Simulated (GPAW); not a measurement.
# Quasiparticle gap of NaCuO2 (C2/m) in GPAW

Wanted: ground state, empty states, screening and self-energy for NaCuO2 (C2/m).

Program: GPAW 26.7.0. Level of theory: LDA and many-body steps on it, plane waves. Results are calculated unless marked as measured.

## (1) The starting structure

Symmetry: C2/m, No. 12, monoclinic system. Conventional cell: a = 6.354 Å, b = 2.748 Å, c = 6.104 Å, α = 90.00°, β = 120.76°, γ = 90.00°. Na has 6 O at 2.31 to 2.39 Å nearest. Nearest to Cu lie 4 O at 1.85 Å. Nearest to O lie 2 Cu at 1.85 Å and 3 Na at 2.31 to 2.39 Å. Farther neighbours and most contacts between anions are not listed.

The cell and positions come from the Crystallography Open Database and are kept as given unless a step says otherwise.

## (2) Ground state

This step: GPAW 26.7.0; DFT, LDA, plane waves, PAW.

The ground-state density comes first.

Input file run.py:

```python
import json
import numpy as np
from gpaw.mpi import world
from ase import Atoms
from gpaw import GPAW, PW, FermiDirac

atoms = Atoms(['Na', 'Cu', 'O', 'O'],
    cell=[[3.1770268408, -1.3740000000, 0.0000000000],
      [3.1770268408, 1.3740000000, 0.0000000000],
      [-3.1215883552, 0.0000000000, 5.2458234995]],
    scaled_positions=[[0.5000000000, 0.5000000000, 0.5000000000],
      [0.0000000000, 0.0000000000, 0.0000000000],
      [0.6550000000, 0.6550000000, 0.2300000000],
      [0.3450000000, 0.3450000000, 0.7700000000]],
    pbc=(True, True, True))
calc = GPAW(mode=PW(600),
    xc='LDA',
    kpts={'size': (10, 10, 4), 'gamma': True},
    occupations=FermiDirac(0.001),
    nbands=-8,
    convergence={'density': 1e-6, 'bands': -3},
    maxiter=100,
    txt='gs.txt')
atoms.calc = calc
res = {'energy': atoms.get_potential_energy()}
kpts = calc.get_ibz_k_points()
res['kpts'] = kpts
res['eigenvalues'] = [calc.get_eigenvalues(kpt=k) for k in range(len(kpts))]
res['n_electrons'] = calc.get_number_of_electrons()
calc.write('gs.gpw')

if world.rank == 0:
    with open('result.json', 'w') as f:
        json.dump(res, f, default=lambda x: x.tolist())
```

The run is started by

```bash
$ mpirun -n 4 gpaw python run.py
```

The log of the run:

```text
__  _  _
 | _ |_)|_||  |
 |__||  | ||/\| - 26.7.0

Input parameters:
  mode=PW(ecut=600.0),
  convergence={'density': 1e-06, 'bands': -3},
  kpts=MonkhorstPack(size=(10, 10, 4), gamma=True),
  maxiter=100,
  nbands=-8,
  occupations=Occupations(name='fermi-dirac', width=0.001, fixmagmom=False),
  xc=XC(name='LDA')
  [... matrices ...]
Diagonalizing LCAO Hamiltonian
Converting LCAO to pw mode

       O

            Na

                O

       Cu

Atoms  # Å, Bohr magnetons
|   | symbol |         x |         y |        z |    initial magnetic moments |
| 0 |     Na |  1.616233 |  0.000000 | 2.622912 | ( 0.0000,  0.0000,  0.0000) |
| 1 |     Cu |  0.000000 |  0.000000 | 0.000000 | ( 0.0000,  0.0000,  0.0000) |
| 2 |      O |  3.443940 | -0.000000 | 1.206539 | ( 0.0000,  0.0000,  0.0000) |
| 3 |      O | -0.211475 | -0.000000 | 4.039284 | ( 0.0000,  0.0000,  0.0000) |

Unit cell  # Å
| periodic |         x |         y |        z |  lengths |     angles |
|      yes |  3.177027 | -1.374000 | 0.000000 | 3.461412 | 117.992643 |
|      yes |  3.177027 |  1.374000 | 0.000000 | 3.461412 | 117.992643 |
|      yes | -3.121588 |  0.000000 | 5.245823 | 6.104341 |  46.775017 |

Number of symmetries: 4
Symmetry operations  # r_c * U_cc + t_c -> r_c
|   | kind |            matrix            |
| 0 |  E   |  1, 0, 0,  0, 1, 0,  0, 0, 1 |
| 1 |  σ   |  0, 1, 0,  1, 0, 0,  0, 0, 1 |
| 2 |  C2  |  0,-1, 0, -1, 0, 0,  0, 0,-1 |
| 3 |  i   | -1, 0, 0,  0,-1, 0,  0, 0,-1 |

BZ-sampling:
  Number of BZ points: 400
  Number of IBZ points: 117

  Monkhorst-Pack size: [10, 10, 4]
  Monkhorst-Pack shift: [0.05, 0.05, 0.125]

K-points  # in reciprocal-cell coordinates
|     |                                coordinates |     weight |
|   0 | (  0.00000000,   0.00000000,   0.00000000) | 0.00250000 |
|   1 | (  0.00000000,   0.00000000,   0.25000000) | 0.00500000 |
|   2 | (  0.00000000,   0.00000000,   0.50000000) | 0.00250000 |
|   3 | (  0.10000000,  -0.10000000,   0.00000000) | 0.00500000 |
|   4 | (  0.10000000,  -0.10000000,   0.25000000) | 0.01000000 |
|   5 | (  0.10000000,  -0.10000000,   0.50000000) | 0.00500000 |
|   6 | (  0.10000000,   0.00000000,  -0.25000000) | 0.01000000 |
|   7 | (  0.10000000,   0.00000000,   0.00000000) | 0.01000000 |
|   8 | (  0.10000000,   0.00000000,   0.25000000) | 0.01000000 |
|   9 | (  0.10000000,   0.00000000,   0.50000000) | 0.01000000 |
| ... |                                            |            |
| 116 | (  0.50000000,   0.50000000,   0.50000000) | 0.00250000 |

Plane wave coefficients: 1546
Cutoff: 600.0 eV

Spin-components: 1 (collinear spins)
Bands:           23
Projectors:      21
Spin-degeneracy: 2
Datatype:        complex128

  Storage: CPU
  Wave functions: 66_177_072 bytes (16_544_268 per core)
  Projectors: 83_440_656 bytes (20_860_164 per core)
  [... matrices ...]
Parallelization:
  kpt:    4
  domain: 1
  band:   1

Density:
  Valence electrons: 30.0
  Components: 1
  Grid points: [20 20 35]
  Charge: 0.0  # |e|

Potential:
  Grid points: [20 20 35]

species:
  Na:
    name:    Sodium
    Z:       11.0
    valence: 7
    core:    4
    charge:  0.0  # [|e|]
    compensation charges:
      type: gauss
      rc: 0.37  # [Å]
      lmax: 2
    cutoffs:
      filter: 2.17  # [Å]
      core: 2.59  # [Å]
    projectors
    | kind |    occ | energy [eV] | rcut [Å] |
    |   3s |  1.000 |      -2.819 |    1.201 |
    |   2p |  6.000 |     -28.826 |    1.217 |
    |   3p |  0.000 |      -0.774 |    1.217 |
    |    s |        |      24.392 |    1.201 |
    |    d |        |       0.000 |    1.238 |

    Using partial waves for Na as LCAO basis

  Cu:
    name:    Copper
    Z:       29.0
    valence: 11
    core:    18
    charge:  0.0  # [|e|]
    compensation charges:
      type: gauss
      rc: 0.33  # [Å]
      lmax: 2
    cutoffs:
      filter: 2.06  # [Å]
      core: 2.43  # [Å]
    projectors
    | kind |    occ | energy [eV] | rcut [Å] |
    |   4s |  1.000 |      -4.857 |    1.164 |
    |   4p |  0.000 |      -0.783 |    1.164 |
    |   3d | 10.000 |      -5.324 |    1.058 |
    |    s |        |      22.354 |    1.164 |
    |    p |        |      26.429 |    1.164 |
    |    d |        |      21.887 |    1.058 |

    Using partial waves for Cu as LCAO basis

  O:
    name:    Oxygen
    Z:       8.0
    valence: 6
    core:    2
    charge:  0.0  # [|e|]
    compensation charges:
      type: gauss
      rc: 0.21  # [Å]
      lmax: 2
    cutoffs:
      filter: 1.17  # [Å]
      core: 0.83  # [Å]
    projectors
    | kind |    occ | energy [eV] | rcut [Å] |
    |   2s |  2.000 |     -23.752 |    0.688 |
    |   2p |  4.000 |      -9.195 |    0.598 |
    |    s |        |       3.459 |    0.688 |
    |    p |        |      18.016 |    0.598 |
    |    d |        |       0.000 |    0.619 |

    Using partial waves for O as LCAO basis

Reference energy: -53405.621728  # eV

eigensolver:
  PPCG
  Converge bands: -3
  niter=2

density mixing:
  MSR1-Mixer
  Pratt-step length: 0.05
  Maximum mixing coefficient: 0.75
  Old densities: 10
  SVD Regularization: 0.005
  Good broyden scale: 1.0
  Trust region scale: 1.0
  Backstep threshold: 4.0
  History deletion threshold: 6.0
  Fourier metric: weight=20.0, sigma=0.015

occupation numbers:
  Fermi-Dirac:
    width: 0.0010  # eV

poisson solver:
  ecut: 4800.0  # eV

xc functional:
  name: None

Initialization done in: 2.752 s

convergence criteria:
- Maximum integral of absolute [dens]ity change: 1e-06 electrons / valence electron
- Maximum [total energy] change in last 3 cyles: 0.0005 eV / valence electron
- Maximum integral of absolute [eigenst]ate change: 4e-08 eV^2 / valence electron
maximum number of iterations: 100

SCF iterations
|iter     |     time |      energy | eigst |  dens |
|iter:   1|  |  -29.994534 | +0.81 |       |
|iter:   2|  |  -26.120955 | -0.84 | -0.83 |
|iter:   3|  |  -22.054497 | -0.34 | -0.93 |
|iter:   4|  |  -21.886999 | -1.95 | -1.44 |
|iter:   5|  |  -21.794780 | -2.41 | -1.58 |
|iter:   6|  |  -21.787695 | -3.18 | -2.28 |
|iter:   7|  |  -21.787329c| -4.44 | -2.79 |
|iter:   8|  |  -21.787284c| -5.44 | -3.30 |
|iter:   9|  |  -21.787282c| -6.50 | -3.92 |
|iter:  10|  |  -21.787282c| -7.98c| -4.71 |
|iter:  11|  |  -21.787282c| -8.39c| -5.30 |
|iter:  12|  |  -21.787282c| -9.03c| -5.89 |
|iter:  13|  |  -21.787282c| -9.74c| -6.36c|

Converged in 13 steps
SCF loop duration: 16.157 s (1.243 s/step)
Energy contributions relative to reference atoms: (reference = -53405.621728)
  [... matrices ...]
Energy contributions:
  Kinetic:          -2.037386
  Coulomb:          -1.809113
  Zero:              0.320371
  External:          0.000000
  Xc:              -18.261154
  Entropy:           0.000000
  Spinorbit:         0.000000
  ----------------------------
  Free energy:     -21.787282
  Extrapolated:    -21.787282

dipole moment: (-7.221211, 0.000000, -11.718980)  # |e|*Ang

Fermi level: 2.726
Eigenvalues  # (at kpt = [0.000, 0.000, 0.000])
| band index |      eig [eV] | occ [0-2] |
|          0 |       -18.964 |     2.000 |
|        ... |               |           |
|          7 |        -1.024 |     2.000 |
|          8 |        -0.259 |     2.000 |
|          9 |         0.107 |     2.000 |
|         10 |         0.469 |     2.000 |
|         11 |         0.753 |     2.000 |
|         12 |         1.047 |     2.000 |
|         13 |         1.392 |     2.000 |
|         14 |         2.380 |     2.000 |
|         15 |         4.135 |     0.000 |
|         16 |         6.354 |     0.000 |
|         17 |        10.490 |     0.000 |
|         18 |        12.186 |     0.000 |
|         19 |        16.414 |     0.000 |
|         20 |        16.501 |     0.000 |
|         21 |        19.413 |     0.000 |
|         22 |        20.308 |     0.000 |

Gap: 0.367 eV
Transition (v -> c):
  (s=0, k=2, n=14, [0.00, 0.00, 0.50]) -> (s=0, k=20, n=15, [0.20, -0.10, 0.50])
Direct/indirect transitions are different
Direct gap: 0.802 eV
Transition at: (s=0, k=20, n=14, [0.20, -0.10, 0.50])
# Writing to gs.gpw (mode='')
  [... matrices ...]
```

Elapsed: 21 s, on 4 MPI ranks of Intel Xeon Platinum 8488C (Sapphire Rapids), shared host; peak memory 0.81 GiB; 82 s of CPU time.

Numbers from this step:

- total energy: -21.79 eV
- gap: 0.3667 eV
- k of the valence top: 0, 0, 0.5
- k of the conduction bottom: 0.2, -0.1, 0.5
- least direct gap: 0.8023 eV

The gap is indirect, with the least direct gap 0.44 eV higher.

## (3) Bands along the symmetry lines

Levels along a band path, at the cheap level, show where the edges lie and whether the meshes to come will hold them.

Input file run.py:

```python
import json
import numpy as np
from gpaw.mpi import world
from gpaw import GPAW

path = [[0.000000, 0.000000, 0.000000],
    [-0.039165, 0.039165, 0.000000],
    [-0.078329, 0.078329, 0.000000],
    [-0.117494, 0.117494, 0.000000],
    [-0.156659, 0.156659, 0.000000],
    [-0.195823, 0.195823, 0.000000],
    [-0.234988, 0.234988, 0.000000],
    [-0.274153, 0.274153, 0.000000],
    [-0.313317, 0.313317, 0.000000],
    [-0.686683, -0.313317, 0.000000],
    [-0.663347, -0.336653, 0.000000],
    [-0.640012, -0.359988, 0.000000],
    [-0.616677, -0.383323, 0.000000],
    [-0.593341, -0.406659, 0.000000],
    [-0.570006, -0.429994, 0.000000],
    [-0.546671, -0.453329, 0.000000],
    [-0.523335, -0.476665, 0.000000],
    [-0.500000, -0.500000, 0.000000],
    [-0.437500, -0.437500, 0.000000],
    [-0.375000, -0.375000, 0.000000],
    [-0.312500, -0.312500, 0.000000],
    [-0.250000, -0.250000, 0.000000],
    [-0.187500, -0.187500, 0.000000],
    [-0.125000, -0.125000, 0.000000],
    [-0.062500, -0.062500, 0.000000],
    [0.000000, 0.000000, 0.000000],
    [-0.062500, -0.062500, 0.062500],
    [-0.125000, -0.125000, 0.125000],
    [-0.187500, -0.187500, 0.187500],
    [-0.250000, -0.250000, 0.250000],
    [-0.312500, -0.312500, 0.312500],
    [-0.375000, -0.375000, 0.375000],
    [-0.437500, -0.437500, 0.437500],
    [-0.500000, -0.500000, 0.500000],
    [-0.527548, -0.472452, 0.500000],
    [-0.555096, -0.444904, 0.500000],
    [-0.582645, -0.417355, 0.500000],
    [-0.610193, -0.389807, 0.500000],
    [-0.637741, -0.362259, 0.500000],
    [-0.665289, -0.334711, 0.500000],
    [-0.692838, -0.307162, 0.500000],
    [-0.720386, -0.279614, 0.500000],
    [-0.279614, 0.279614, 0.500000],
    [-0.244662, 0.244662, 0.500000],
    [-0.209711, 0.209711, 0.500000],
    [-0.174759, 0.174759, 0.500000],
    [-0.139807, 0.139807, 0.500000],
    [-0.104855, 0.104855, 0.500000],
    [-0.069904, 0.069904, 0.500000],
    [-0.034952, 0.034952, 0.500000],
    [0.000000, 0.000000, 0.500000],
    [0.000000, 0.000000, 0.437500],
    [0.000000, 0.000000, 0.375000],
    [0.000000, 0.000000, 0.312500],
    [0.000000, 0.000000, 0.250000],
    [0.000000, 0.000000, 0.187500],
    [0.000000, 0.000000, 0.125000],
    [0.000000, 0.000000, 0.062500],
    [0.000000, 0.000000, 0.000000],
    [-0.500000, 0.000000, 0.500000],
    [-0.437500, 0.000000, 0.437500],
    [-0.375000, 0.000000, 0.375000],
    [-0.312500, 0.000000, 0.312500],
    [-0.250000, 0.000000, 0.250000],
    [-0.187500, 0.000000, 0.187500],
    [-0.125000, 0.000000, 0.125000],
    [-0.062500, 0.000000, 0.062500],
    [0.000000, 0.000000, 0.000000],
    [-0.062500, 0.000000, 0.000000],
    [-0.125000, 0.000000, 0.000000],
    [-0.187500, 0.000000, 0.000000],
    [-0.250000, 0.000000, 0.000000],
    [-0.312500, 0.000000, 0.000000],
    [-0.375000, 0.000000, 0.000000],
    [-0.437500, 0.000000, 0.000000],
    [-0.500000, 0.000000, -0.000000]]
calc = GPAW('gs.gpw').fixed_density(kpts=path,
    symmetry='off',
    nbands=25,
    convergence={'bands': 21},
    txt='bands.txt')
res = {}
kpts = calc.get_ibz_k_points()
res['kpts'] = kpts
res['eigenvalues'] = [calc.get_eigenvalues(kpt=k) for k in range(len(kpts))]
res['n_electrons'] = calc.get_number_of_electrons()

if world.rank == 0:
    with open('result.json', 'w') as f:
        json.dump(res, f, default=lambda x: x.tolist())
```

The run is started by

```bash
$ mpirun -n 4 gpaw python run.py
```

The log of the run:

```text
Diagonalizing LCAO Hamiltonian
Converting LCAO to pw mode
convergence criteria:
- Maximum integral of absolute [eigenst]ate change: 4e-08 eV^2 / valence electron
maximum number of iterations: 100

SCF iterations
|iter     |     time |      energy | eigst |  dens |
|iter:   1|  |             | +1.14 |       |
|iter:   2|  |             | -0.23 |       |
|iter:   3|  |             | -0.98 |       |
|iter:   4|  |             | -2.63 |       |
|iter:   5|  |             | -3.65 |       |
|iter:   6|  |             | -5.34 |       |
|iter:   7|  |             | -6.34 |       |
|iter:   8|  |             | -7.80c|       |
SCF steps: 8
  __  _  _
 | _ |_)|_||  |
 |__||  | ||/\| - 26.7.0

Input parameters:
  mode=PW(ecut=600.0),
  convergence={'bands': 21},
  gpts=array([20, 20, 35]),
  kpts=KPoints(kpts=array([[ 0.      ,  0.      ,  0.      ],
         [-0.039165,  0.039165,  0.      ],
         [-0.078329,  0.078329,  0.      ],
         [-0.117494,  0.117494,  0.      ],
[...]
[-0.5     , -0.5     ,  0.      ],
         [-0.4375  , -0.4375  ,  0.      ],
         [-0.375   , -0.375   ,  0.      ],
[...]
[ 0.      ,  0.      ,  0.      ],
[...]
[-0.069904,  0.069904,  0.5     ],
         [-0.034952,  0.034952,  0.5     ],
         [ 0.      ,  0.      ,  0.5     ],
         [ 0.      ,  0.      ,  0.4375  ],
[...]
[ 0.      ,  0.      ,  0.      ],
[...]
[ 0.      ,  0.      ,  0.      ],
[...]
[-0.375   ,  0.      ,  0.      ],
         [-0.4375  ,  0.      ,  0.      ],
         [-0.5     ,  0.      , -0.      ]])),
  maxiter=100,
  nbands=25,
  occupations=Occupations(name='fermi-dirac', width=0.001, fixmagmom=False),
  parallel={},
  symmetry=Symmetry(point_group=False, time_reversal=False),
  xc=XC(name='LDA')
  [... matrices ...]
timing:  # [seconds]
  Total: 0.061  # ━━━━━━━━━━━━━━━━━━━━━━━━━━━━━━━━━━━━━━━━━━━━━━━━━━━━━━━━━━━
```

Elapsed: 12 s, on 4 MPI ranks; peak memory 0.84 GiB; 44 s of CPU time.

This step gave:

| Item | Value |
| --- | --- |
| gap | 0.3055 eV |
| k of the valence top | 0, 0, 0.5 |
| k of the conduction bottom | -0.1398, 0.1398, 0.5 |
| least direct gap | 0.7585 eV |

The gap is 0.305 eV, −0.061 eV from the run before at this level.

Electronic bands along the path, in eV, zero at the top of the highest filled band:

```csv
point,band 12,band 13,band 14,band 15,band 16,band 17,band 18,band 19
Γ,-1.69,-1.39,-1.05,-0.06,1.69,3.91,8.05,9.74
halfway,-2.17,-1.75,-0.69,-0.29,1.11,6.47,9.38,9.58
C,-1.91,-1.58,-0.99,-0.66,0.78,7.28,9.71,10.23
jump to C2,-1.91,-1.58,-0.99,-0.66,0.78,7.28,9.71,10.23
halfway,-1.66,-1.51,-1.24,-0.55,0.81,6.80,9.21,10.49
Y2,-1.94,-1.60,-1.21,-0.38,1.75,6.56,8.93,9.69
halfway,-1.87,-1.51,-1.10,-0.28,1.73,5.61,7.87,10.77
Γ,-1.69,-1.39,-1.05,-0.06,1.69,3.91,8.05,9.74
halfway,-1.51,-1.46,-1.07,-0.30,1.68,5.30,8.50,9.46
M2,-1.54,-1.22,-1.20,-0.41,1.67,6.55,8.22,8.87
halfway,-1.54,-1.48,-1.43,-0.58,1.01,6.87,9.52,9.52
D,-2.29,-1.71,-0.96,-0.43,1.17,7.43,9.23,10.69
jump to D2,-2.29,-1.71,-0.96,-0.43,1.17,7.43,9.23,10.69
halfway,-1.96,-1.32,-0.51,-0.48,0.31,6.78,7.80,11.19
A,-1.68,-1.68,-1.49,0.00,1.80,5.38,6.23,11.28
halfway,-1.69,-1.46,-1.44,-0.03,1.75,4.50,7.19,10.63
Γ,-1.69,-1.39,-1.05,-0.06,1.69,3.91,8.05,9.74
jump to L2,-2.46,-1.64,-1.17,-0.08,1.13,6.77,9.12,11.07
halfway,-1.82,-1.60,-0.64,-0.51,0.98,5.94,9.12,9.87
Γ,-1.69,-1.39,-1.05,-0.06,1.69,3.91,8.05,9.74
halfway,-1.86,-1.52,-0.65,-0.53,0.93,6.03,8.72,10.42
V2,-2.46,-1.62,-1.22,-0.07,1.09,7.01,9.33,9.88
```

## (4) Empty states on the mesh, 4×4×2 mesh, 64 bands

The sums over transitions need many empty states on a uniform mesh; this step solves for them.

Input file run.py:

```python
import json
import numpy as np
from gpaw.mpi import world
from gpaw import GPAW

calc = GPAW('gs.gpw').fixed_density(kpts={'size': (4, 4, 2), 'gamma': True},
    nbands=74,
    convergence={'bands': 64},
    txt='nscf.txt')
calc.write('full.gpw', mode='all')
res = {}
kpts = calc.get_ibz_k_points()
res['kpts'] = kpts
res['eigenvalues'] = [calc.get_eigenvalues(kpt=k) for k in range(len(kpts))]
res['n_electrons'] = calc.get_number_of_electrons()

if world.rank == 0:
    with open('result.json', 'w') as f:
        json.dump(res, f, default=lambda x: x.tolist())
```

The run is started by

```bash
$ mpirun -n 4 gpaw python run.py
```

The log of the run:

```text
Diagonalizing LCAO Hamiltonian
Converting LCAO to pw mode
convergence criteria:
- Maximum integral of absolute [eigenst]ate change: 4e-08 eV^2 / valence electron
maximum number of iterations: 100

SCF iterations
|iter     |     time |      energy | eigst |  dens |
|iter:   1|  |             | +3.82 |       |
|iter:   2|  |             | +2.49 |       |
|iter:   3|  |             | +1.15 |       |
[...]
|iter:  12|  |             | -6.43 |       |
|iter:  13|  |             | -7.00 |       |
|iter:  14|  |             | -7.46c|       |
SCF steps: 14
  __  _  _
 | _ |_)|_||  |
 |__||  | ||/\| - 26.7.0

Input parameters:
  mode=PW(ecut=600.0),
  convergence={'bands': 64},
  gpts=array([20, 20, 35]),
  kpts=MonkhorstPack(size=(4, 4, 2), gamma=True),
  maxiter=100,
  nbands=74,
  occupations=Occupations(name='fermi-dirac', width=0.001, fixmagmom=False),
  parallel={},
  xc=XC(name='LDA')
# Writing to full.gpw (mode='all')
  [... matrices ...]

timing:  # [seconds]
  Total: 0.076  # ━━━━━━━━━━━━━━━━━━━━━━━━━━━━━━━━━━━━━━━━━━━━━━━━━━━━━━━━━━━
```

It took 12 s on 4 MPI ranks; peak memory 0.81 GiB; 45 s of CPU time.

This step gave:

- gap: 0.5186 eV
- k of the valence top: 0, 0, 0.5
- k of the conduction bottom: 0.25, 0, 0.5
- least direct gap: 0.9934 eV
- k points computed: 14
- lowest point of the top converged band, above the valence top: 54.7814 eV

On this mesh the gap is 0.519 eV. The earlier step found 0.367 eV, so this mesh misses an edge.

(Continued in part 2 of 2.)

[Paths, hosts, dates, memory and timing lines, banners, echoed tables and standing remarks are left out of the program output.]

[Logs are printed without paths, hosts, clocks, repeated set-up lines and the standing remarks that a program may print on its own settings, such as how far it seeks lower states.]

[Runs of the session that timed out or met a known fault of the program may be left out.]

[Hosts, paths, dates, database ids (printed as entryN), source tags and the programs' standing remarks are cut or masked in the printed files.]
